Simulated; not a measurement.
# BAs (F-43m): modes against uniaxial strain along [001]

Wanted: the shifts of the zone-centre modes of BAs (F-43m) with strain.

Main program and level: unnamed code; DFT PBE, scalar-relativistic, plane waves, PAW; PAW set soft_1.

Report form: the programs' logs are mostly left out.

### Step 1. Set-up

The structure is cubic, space group F-43m (No. 216). Conventional cell: a = 4.777 Å, b = 4.777 Å, c = 4.777 Å, α = 90.00°, β = 90.00°, γ = 90.00°. B has 4 As at 2.07 Å nearest. As has 4 B at 2.07 Å nearest. Farther neighbours are not listed.

As a file:

```cif
data_structure
_symmetry_space_group_name_H-M 'F-43m'
_symmetry_Int_Tables_number 216
_cell_length_a 4.7770
_cell_length_b 4.7770
_cell_length_c 4.7770
_cell_angle_alpha 90.000
_cell_angle_beta 90.000
_cell_angle_gamma 90.000
_cell_volume 109.01
loop_
_atom_site_label
_atom_site_type_symbol
_atom_site_symmetry_multiplicity
_atom_site_Wyckoff_symbol
_atom_site_fract_x
_atom_site_fract_y
_atom_site_fract_z
_atom_site_occupancy
B1 B 4 a 0.00000 0.00000 0.00000 1
As1 As 4 c 0.25000 0.25000 0.25000 1
```

### Step 2. Relaxation

The cell and atoms are relaxed, since residual forces and stress would shift the frequencies.

input.yaml

```yaml
crystal:
  lattice:
    - [0.0, 2.3885, 2.3885]
    - [2.3885, 0.0, 2.3885]
    - [2.3885, 2.3885, 0.0]
  atoms:
    - { symbol: B, position: [0.0, 0.0, 0.0] }
    - { symbol: As, position: [0.75, 0.75, 0.75] }
kpoints:
  mp_grid: { grid: [10, 10, 10] }
hamiltonian:
  xc: pbe
  pseudopotentials: { kind: paw, paw: { folder: soft_1 } }
scf:
  occupations: { method: gaussian, width: 0.02 }
output:
  forces: true
  stress: true
  eigenvalues: true
  write_density: true
  write_potential: true
  elf: true
  volumetric_format: npy
relax:
  adjacent_minimum: "off"
  f_tol: 0.005
  max_steps: 80
  cell: { stress_tol: 0.05 }
```

Launch:

```console
> dft run input.yaml --threads 4 --pin off --max-ram 10240MiB --backend cpu --events-out ev --progress --plain --runs-dir out
```

Elapsed: 2.1 s, on 4 threads of Arm Neoverse V2, shared host; peak memory 0.32 GiB.

The steps of the relaxation:

```
step  energy less that of the first step (eV)  largest force component (eV/Å)  pressure (GPa)  volume (Å³)
   1                                   0.0000                          0.0000            2.77        27.25
   2                                  -0.0041                          0.0000            0.75        27.65
   3                                  -0.0044                          0.0000            0.02        27.80
  4*                                  -0.0047                          0.0000            0.04        27.80
```

Relaxation steps marked * repeat the geometry before them on a plane-wave basis chosen anew for their cell, so energy and pressure can jump there.

Forces are held to the 24 operations that the run works with; a distortion that breaks them can't arise in this run.

```
conventional cell, symmetrised  before  after  change
                         a (Å)   4.777  4.809  +0.7 %
                         b (Å)   4.777  4.809  +0.7 %
                         c (Å)   4.777  4.809  +0.7 %
              volume (Å³/atom)   13.63  13.90  +2.0 %
```

The relaxed structure:

```
B As
1.0
     0.00000    2.40442    2.40442
     2.40442    0.00000    2.40442
     2.40442    2.40442    0.00000
B As
1 1
Direct
  0.00000 0.00000 0.00000
  0.75000 0.75000 0.75000
```

Numbers from this step:

```yaml
pressure: 0.03824 GPa
gap_on_the_k_mesh: 1.204 eV
volume_per_atom: 13.90 Å³
```

Electrostatic potential energy in the ac plane of a cell with a along [110], b along [-110] and c along [001] of the cube at fractional y = 0.500, with atoms of B and As within 0.2 Å of it. With pseudopotentials it is smooth inside the atoms' cores, unlike the true potential.

Values in eV, 7 rows by 16 columns, each cell a mean:
```
 -2  -1   8  12  12  10   2  -2  -2  -1   8  12  12  10   2  -2
 20   2  -1  10  11   5  -5  16  20   2  -1  10  11   5  -5  16
  3  -3   1  -7 -11   0  -2   0   3  -3   1  -7 -11   0  -2   0
  8   9  -2 -28 -30 -13   7   9   8   9  -2 -28 -30 -13   7   9
 13  12   9   1  -2   7  12  13  13  12   9   1  -2   7  12  13
 13  13  13  12  12  12  13  13  13  13  13  12  12  12  13  13
 11  12  12  13  13  13  12  11  11  12  12  13  13  13  12  11
```
Columns run along a (6.8 Å; values clipped at the 3rd and 97th percentile), rows up along c (4.8 Å), edges of the conventional cell, whose origin can differ from the input's. Atoms in or near the plane, at fractional coordinates: B at (0.75, 0.50), B at (0.25, 0.50), As at (0.50, 0.75), As at (0.00, 0.75).

Valence density in the ac plane of a cell with a along [110], b along [-110] and c along [001] of the cube at fractional y = 0.500, with atoms of B and As within 0.2 Å of it. It is the smooth field of the valence electrons, not physical close to the nuclei.

Ten steps, logarithmic in the rise over the least value, from '_' (0 e/Å³) to '@' (29 e/Å³), each cell a mean:
```
::....________....::::..__________..::
++--..________..--++++::..______..::++
@@**::..____..::##@@%%==....__....==%%
@@##--::....::--##@@%%==::......::==@@
**==::::::::::::==**++--::::::::::--++
::::::::::::::::::::::::::::::::::::::
......::::::::..........::::..::::....
____....::::....________..::::::..____
______........__________........______
________....________________..________
______________________________________
______________________________________
______________________________________
```
Columns run along a (6.8 Å), rows up along c (4.8 Å), edges of the conventional cell, whose origin can differ from the input's. Atoms in or near the plane, at fractional coordinates: B at (0.75, 0.50), B at (0.25, 0.50), As at (0.50, 0.75), As at (0.00, 0.75).

ELF in the ac plane of a cell with a along [110], b along [-110] and c along [001] of the cube at fractional y = 0.500, with atoms of B and As within 0.2 Å of it. It is the smooth field of the valence electrons, not physical close to the nuclei.

Ten even steps from '_' (0.01) to '@' (0.86), each cell a mean:
```
**++==..____..==++****++::______::++**
==++++--....--++++====++==::__::==++==
..--**++----++**--....++**==--==**++..
..--##%%****%%##--__..**%%##**##%%++..
==**@@@@####@@@@**==++%%@@%%**%%@@%%++
**%%@@%%::::%%@@%%**##@@@@++..++@@@@##
==**##++____++##**==++##**::__::####++
..::==++--==++==::....--++==--==++--..
____::++****++::______..==******==..__
____..--====--..________::====--::____
______........____________......______
..________________....______________..
==--..________..--==--::__________::--
```
Columns run along a (6.8 Å), rows up along c (4.8 Å), edges of the conventional cell, whose origin can differ from the input's. Atoms in or near the plane, at fractional coordinates: B at (0.75, 0.50), B at (0.25, 0.50), As at (0.50, 0.75), As at (0.00, 0.75).

In this step the volume went from 13.63 to 13.90 Å³/atom.

### Step 3. Tight relaxation

Phonons need small forces and stress, so the relaxation is finished with tight tolerances on 12×12×12 k points.

input.yaml

```yaml
crystal:
  lattice:
    - [0.0, 2.4044247869, 2.4044247869]
    - [2.4044247869, 0.0, 2.4044247869]
    - [2.4044247869, 2.4044247869, 0.0]
  atoms:
    - { symbol: B, position: [0.0, 0.0, 0.0] }
    - { symbol: As, position: [0.75, 0.75, 0.75] }
kpoints:
  mp_grid: { grid: [12, 12, 12] }
hamiltonian:
  xc: pbe
  pseudopotentials: { kind: paw, paw: { folder: soft_1 } }
scf:
  occupations: { method: fixed }
output:
  forces: true
  stress: true
  eigenvalues: true
relax:
  adjacent_minimum: "off"
  f_tol: 0.001
  max_steps: 60
  cell: { stress_tol: 0.01 }
```

Run time: 2.5 s. Hardware: 4 threads; peak memory 0.33 GiB.

Little changed from the start: no atom moved by 0.005 Å and no cell edge by 0.1 %.

Numbers from this step:

```yaml
pressure: -5.96e-5 GPa
gap_on_the_k_mesh: 1.213 eV
```

The forces vanish by symmetry and the pressure is 0.000 GPa, within the tolerances set. The cell now holds 13.90 Å³/atom.

### Step 4. Zone-centre response at rest

The modes at rest are the reference of the series, and the response to a field gives the dielectric tensor and the Born charges.

input.yaml, the sections that differ from step 3:

```yaml
crystal:
  lattice:
    - [0.0, 2.4046640114, 2.4046640114]
    - [2.4046640114, 0.0, 2.4046640114]
    - [2.4046640114, 2.4046640114, 0.0]
  atoms:
    - { symbol: B, position: [0.0, 0.0, 0.0] }
    - { symbol: As, position: [0.75, 0.75, 0.75] }
output:
  eigenvalues: true
phonons:
  method: dfpt
  dielectric: true
  rigid_motions: translations
# kpoints, hamiltonian, scf: as in step 3
# relax: removed
```

Wall time 19 s (4 threads); peak memory 0.68 GiB.

This step gave:

```yaml
sum_rule_residual_before_enforcement: 3.58e-5 eV/Å²
miss_of_the_charge_sum_rule: 1.21e-4 e
estimated_error_of_the_dielectric_tensor: 0.02818
estimated_error_of_the_born_charges: 0.01546 e
point_group: -43m
highest_optical_mode_at_the_zone_centre_no_lo_to_term: 677.2 cm⁻¹
lowest_optical_zone_centre_mode: 677.2 cm⁻¹
mean_high_frequency_dielectric_constant: 9.859
largest_born_charge_third_of_the_trace: -0.4413 e
mean_static_dielectric_constant: 9.938
top_of_the_zone_centre_spectrum_with_the_field: 679.9 cm⁻¹
```

Without the LO-TO term. Patterns of degenerate modes are one choice out of their space. Modes at Γ, with each element's share of the kinetic energy:

```
mode  frequency (cm⁻¹)  symmetry  B %  As %
   1               0.0  acoustic   13    87
   2               0.0  acoustic   13    87
   3               0.0  acoustic   13    87
   4             677.2        T2   87    13
   5             677.2        T2   87    13
   6             677.2        T2   87    13
```

Displacements in mode 6 (677.2 cm⁻¹), the largest set to 1:
```
B1   0.00  1.00  0.00
As2  0.00 -0.14  0.00
```

Optical modes at the zone centre, without and with the macroscopic field of the longitudinal modes; each column is sorted by frequency, so a row need not hold one and the same mode. Modes with and without the field, by row:

```
rank among optical modes  no field (cm⁻¹)  q along (1, 0, 0) (cm⁻¹)
                       1            677.2                     677.2
                       2            677.2                     677.2
                       3            677.2                     679.9
```

Born charge (rows field, columns displacement) (e), principal values of the symmetric part by kind of site:

```
atom  atoms with these values      low   middle     high     mean
  B1                        1  -0.4413  -0.4413  -0.4413  -0.4413
 As2                        1   0.4413   0.4413   0.4413   0.4413
```

In full for B1:

```
-0.4413  0.0000  0.0000
 0.0000 -0.4413  0.0000
 0.0000  0.0000 -0.4413
```

High-frequency dielectric tensor:

```
9.86 0.00 0.00
0.00 9.86 0.00
0.00 0.00 9.86
```

Static dielectric tensor (ions relaxed, fixed cell):

```
9.94 0.00 0.00
0.00 9.94 0.00
0.00 0.00 9.94
```

Transverse modes. Lines of the infrared spectrum (strongest = 100):

```
position (cm⁻¹)  label  relative intensity
            677     T2                 100
```

Before it was imposed, the acoustic sum rule was missed by 3.6e-5 eV/Å² and the charge sum rule by 1.2e-4 e. Small misses are needed for a sound result but don't prove that mesh and cutoff are converged. The lowest optical mode is real, 677 cm⁻¹.

### Step 5. A member of the series: uniaxial strain of +4 % along [001]

The cell takes a uniaxial strain of +4 % along [001]. The strained length and the angles are held, while the rest of the cell and the atoms relax.

input.yaml

```yaml
crystal:
  lattice:
    - [0.0, 2.3922967791, 2.5008505718]
    - [2.3922967791, 0.0, 2.5008505718]
    - [2.3922967791, 2.3922967791, 0.0]
  atoms:
    - { symbol: B, position: [0.0, 0.0, 0.0] }
    - { symbol: As, position: [0.75, 0.75, 0.75] }
  conventional_axes: [[-1, 1, 1], [1, -1, 1], [1, 1, -1]]
kpoints:
  mp_grid: { grid: [12, 12, 12] }
hamiltonian:
  xc: pbe
  pseudopotentials: { kind: paw, paw: { folder: soft_1 } }
scf:
  occupations: { method: gaussian, width: 0.02 }
output:
  forces: true
  stress: true
  eigenvalues: true
relax:
  adjacent_minimum: "off"
  f_tol: 0.001
  max_steps: 60
  cell: { stress_tol: 0.01, fix: [c, angles] }
```

The job ended after 5.6 s (4 threads; peak memory 0.39 GiB).

The steps of the relaxation:

```
step  energy less that of the first step (eV)  largest force component (eV/Å)  pressure (GPa)  volume (Å³)
   1                                   0.0000                          0.0000           -3.57        28.63
   2                                  -0.0002                          0.0000           -3.26        28.55
   3                                  -0.0002                          0.0000           -3.23        28.54
  4*                                  -0.0001                          0.0000           -3.23        28.54
```

Relaxation steps marked * repeat the geometry before them on a plane-wave basis chosen anew for their cell, so energy and pressure can jump there.

Forces are held to the 8 operations that the run works with; a distortion that breaks them can't arise in this run.

```
conventional cell, symmetrised  before  after  change
                         a (Å)   3.383  3.378  -0.1 %
                         b (Å)   3.383  3.378  -0.1 %
                         c (Å)   5.002  5.002  -0.0 %
              volume (Å³/atom)   14.31  14.27  -0.3 %
```

Final coordinates:

```xyz
2
Lattice="0.0000 2.3888 2.5009 2.3888 0.0000 2.5009 2.3888 2.3888 0.0000" Properties=species:S:1:pos:R:3 pbc="T T T"
B     0.0000    0.0000    0.0000
As    3.5832    3.5832    3.7513
```

This step gave:

| Item | Value |
| --- | --- |
| pressure | -3.232 GPa |
| gap on the k-mesh | 0.9037 eV |
| volume per atom | 14.27 Å³ |

The forces vanish by symmetry.

### Step 6. Zone-centre modes of the member: uniaxial strain of +4 % along [001]

The zone-centre modes follow for uniaxial strain of +4 % along [001], with the response to a field.

input.yaml, the sections that differ from step 5:

```yaml
crystal:
  lattice:
    - [0.0, 2.3888106975, 2.5008505718]
    - [2.3888106975, 0.0, 2.5008505718]
    - [2.3888106975, 2.3888106975, 0.0]
  atoms:
    - { symbol: B, position: [0.0, 0.0, 0.0] }
    - { symbol: As, position: [0.75, 0.75, 0.75] }
scf:
  occupations: { method: fixed }
output:
  eigenvalues: true
phonons:
  method: dfpt
  dielectric: true
  rigid_motions: translations
# kpoints, hamiltonian: as in step 5
# relax: removed
```

The job ended after 69 s (4 threads; peak memory 1.4 GiB; 4.3 min of CPU time).

This step gave:

```yaml
sum_rule_residual_before_enforcement: 3.41e-5 eV/Å²
miss_of_the_charge_sum_rule: 4.02e-4 e
estimated_error_of_the_dielectric_tensor: 0.02989
estimated_error_of_the_born_charges: 0.01595 e
point_group: -42m
highest_optical_mode_at_the_zone_centre_no_lo_to_term: 659.8 cm⁻¹
lowest_optical_zone_centre_mode: 653.9 cm⁻¹
mean_high_frequency_dielectric_constant: 10.05
largest_born_charge_third_of_the_trace: -0.3577 e
mean_static_dielectric_constant: 10.10
top_of_the_zone_centre_spectrum_with_the_field: 661.9 cm⁻¹
```

Without the LO-TO term. Patterns of degenerate modes are one choice out of their space. The modes at Γ (shares of kinetic energy by element, %):

```
mode  frequency (cm⁻¹)  symmetry  B %  As %
   1               0.0  acoustic   13    87
   2               0.0  acoustic   13    87
   3               0.0  acoustic   13    87
   4             653.9        B2   87    13
   5             659.8         E   87    13
   6             659.8         E   87    13
```

Transverse modes. Lines of the infrared spectrum (strongest = 100):

```
position (cm⁻¹)  label  relative intensity
            654     B2                  31
            660      E                 100
```

Without the LO-TO term the lowest optical mode is real, 654 cm⁻¹, and the highest lies at 659.8 cm⁻¹.

Between step 4 and this run (strain 4 %) the value for the highest optical mode at the zone centre (no LO-TO term) moves from 677 cm⁻¹ to 660 cm⁻¹ (-3 %).

### Step 7. A member of the series: uniaxial strain of -4 % along [001]

The cell takes a uniaxial strain of -4 % along [001]. The strained length and the angles are held, while the rest of the cell and the atoms relax.

input.yaml

```yaml
crystal:
  lattice:
    - [0.0, 2.4200296552, 2.308477451]
    - [2.4200296552, 0.0, 2.308477451]
    - [2.4200296552, 2.4200296552, 0.0]
  atoms:
    - { symbol: B, position: [0.0, 0.0, 0.0] }
    - { symbol: As, position: [0.75, 0.75, 0.75] }
  conventional_axes: [[-1, 1, 1], [1, -1, 1], [1, 1, -1]]
kpoints:
  mp_grid: { grid: [12, 12, 12] }
hamiltonian:
  xc: pbe
  pseudopotentials: { kind: paw, paw: { folder: soft_1 } }
scf:
  occupations: { method: gaussian, width: 0.02 }
output:
  forces: true
  stress: true
  eigenvalues: true
relax:
  adjacent_minimum: "off"
  f_tol: 0.001
  max_steps: 60
  cell: { stress_tol: 0.01, fix: [c, angles] }
```

Wall time 5.8 s (4 threads); peak memory 0.39 GiB.

The steps of the relaxation:

```
step  energy less that of the first step (eV)  largest force component (eV/Å)  pressure (GPa)  volume (Å³)
   1                                   0.0000                          0.0000            3.88        27.04
   2                                  -0.0003                          0.0000            3.33        27.14
   3                                  -0.0003                          0.0000            3.18        27.17
  4*                                  -0.0003                          0.0000            3.18        27.17
```

Relaxation steps marked * repeat the geometry before them on a plane-wave basis chosen anew for their cell, so energy and pressure can jump there.

The run keeps the 8 symmetry operations that it works with, so distortions that break them were not tested.

```
conventional cell, symmetrised  before  after  change
                         a (Å)   3.422  3.431  +0.2 %
                         b (Å)   3.422  3.431  +0.2 %
                         c (Å)   4.617  4.617  +0.0 %
              volume (Å³/atom)   13.52  13.58  +0.5 %
```

Final coordinates:

```xyz
2
Lattice="0.0000 2.4259 2.3085 2.4259 0.0000 2.3085 2.4259 2.4259 0.0000" Properties=species:S:1:pos:R:3 pbc="T T T"
B     0.0000    0.0000    0.0000
As    3.6388    3.6388    3.4627
```

Numbers from this step:

```
pressure          : 3.179 GPa
gap on the k-mesh : 0.4601 eV
volume per atom   : 13.58 Å³
```

The forces vanish by symmetry.

The cell grew by 0.5 % in volume.

### Step 8. Modes of this member: uniaxial strain of -4 % along [001]

The zone-centre modes follow for uniaxial strain of -4 % along [001], with the response to a field.

input.yaml, the sections that differ from step 7:

```yaml
crystal:
  lattice:
    - [0.0, 2.4258573151, 2.308477451]
    - [2.4258573151, 0.0, 2.308477451]
    - [2.4258573151, 2.4258573151, 0.0]
  atoms:
    - { symbol: B, position: [0.0, 0.0, 0.0] }
    - { symbol: As, position: [0.75, 0.75, 0.75] }
scf:
  occupations: { method: fixed }
output:
  eigenvalues: true
phonons:
  method: dfpt
  dielectric: true
  rigid_motions: translations
# kpoints, hamiltonian: as in step 7
# relax: removed
```

Run time: 67 s. Hardware: 4 threads; peak memory 1.4 GiB.

Numbers from this step:

```
sum-rule residual before enforcement                    : 4.18e-5 eV/Å²
miss of the charge sum rule                             : 3.32e-4 e
estimated error of the dielectric tensor                : 0.02832
estimated error of the Born charges                     : 0.01589 e
highest optical mode at the zone centre (no LO-TO term) : 692.6 cm⁻¹
lowest optical zone-centre mode                         : 690.1 cm⁻¹
mean high-frequency dielectric constant                 : 9.831
largest Born charge (third of the trace)                : -0.5013 e
mean static dielectric constant                         : 9.933
top of the zone-centre spectrum with the field          : 697.1 cm⁻¹
```

Without the LO-TO term. Patterns of degenerate modes are one choice out of their space. The modes at Γ (shares of kinetic energy by element, %):

```
mode  frequency (cm⁻¹)  symmetry  B %  As %
   1               0.0  acoustic   13    87
   2               0.0  acoustic   13    87
   3               0.0  acoustic   13    87
   4             690.1         E   87    13
   5             690.1         E   87    13
   6             692.6        B2   87    13
```

(Part 1 of 2 ends here.)

[Logs are printed without paths, hosts, clocks, repeated set-up lines and the standing remarks that a program may print on its own settings, such as how far it seeks lower states.]

[Hosts, paths, dates, database ids (printed as entryN), source tags and the programs' standing remarks are cut or masked in the printed files.]
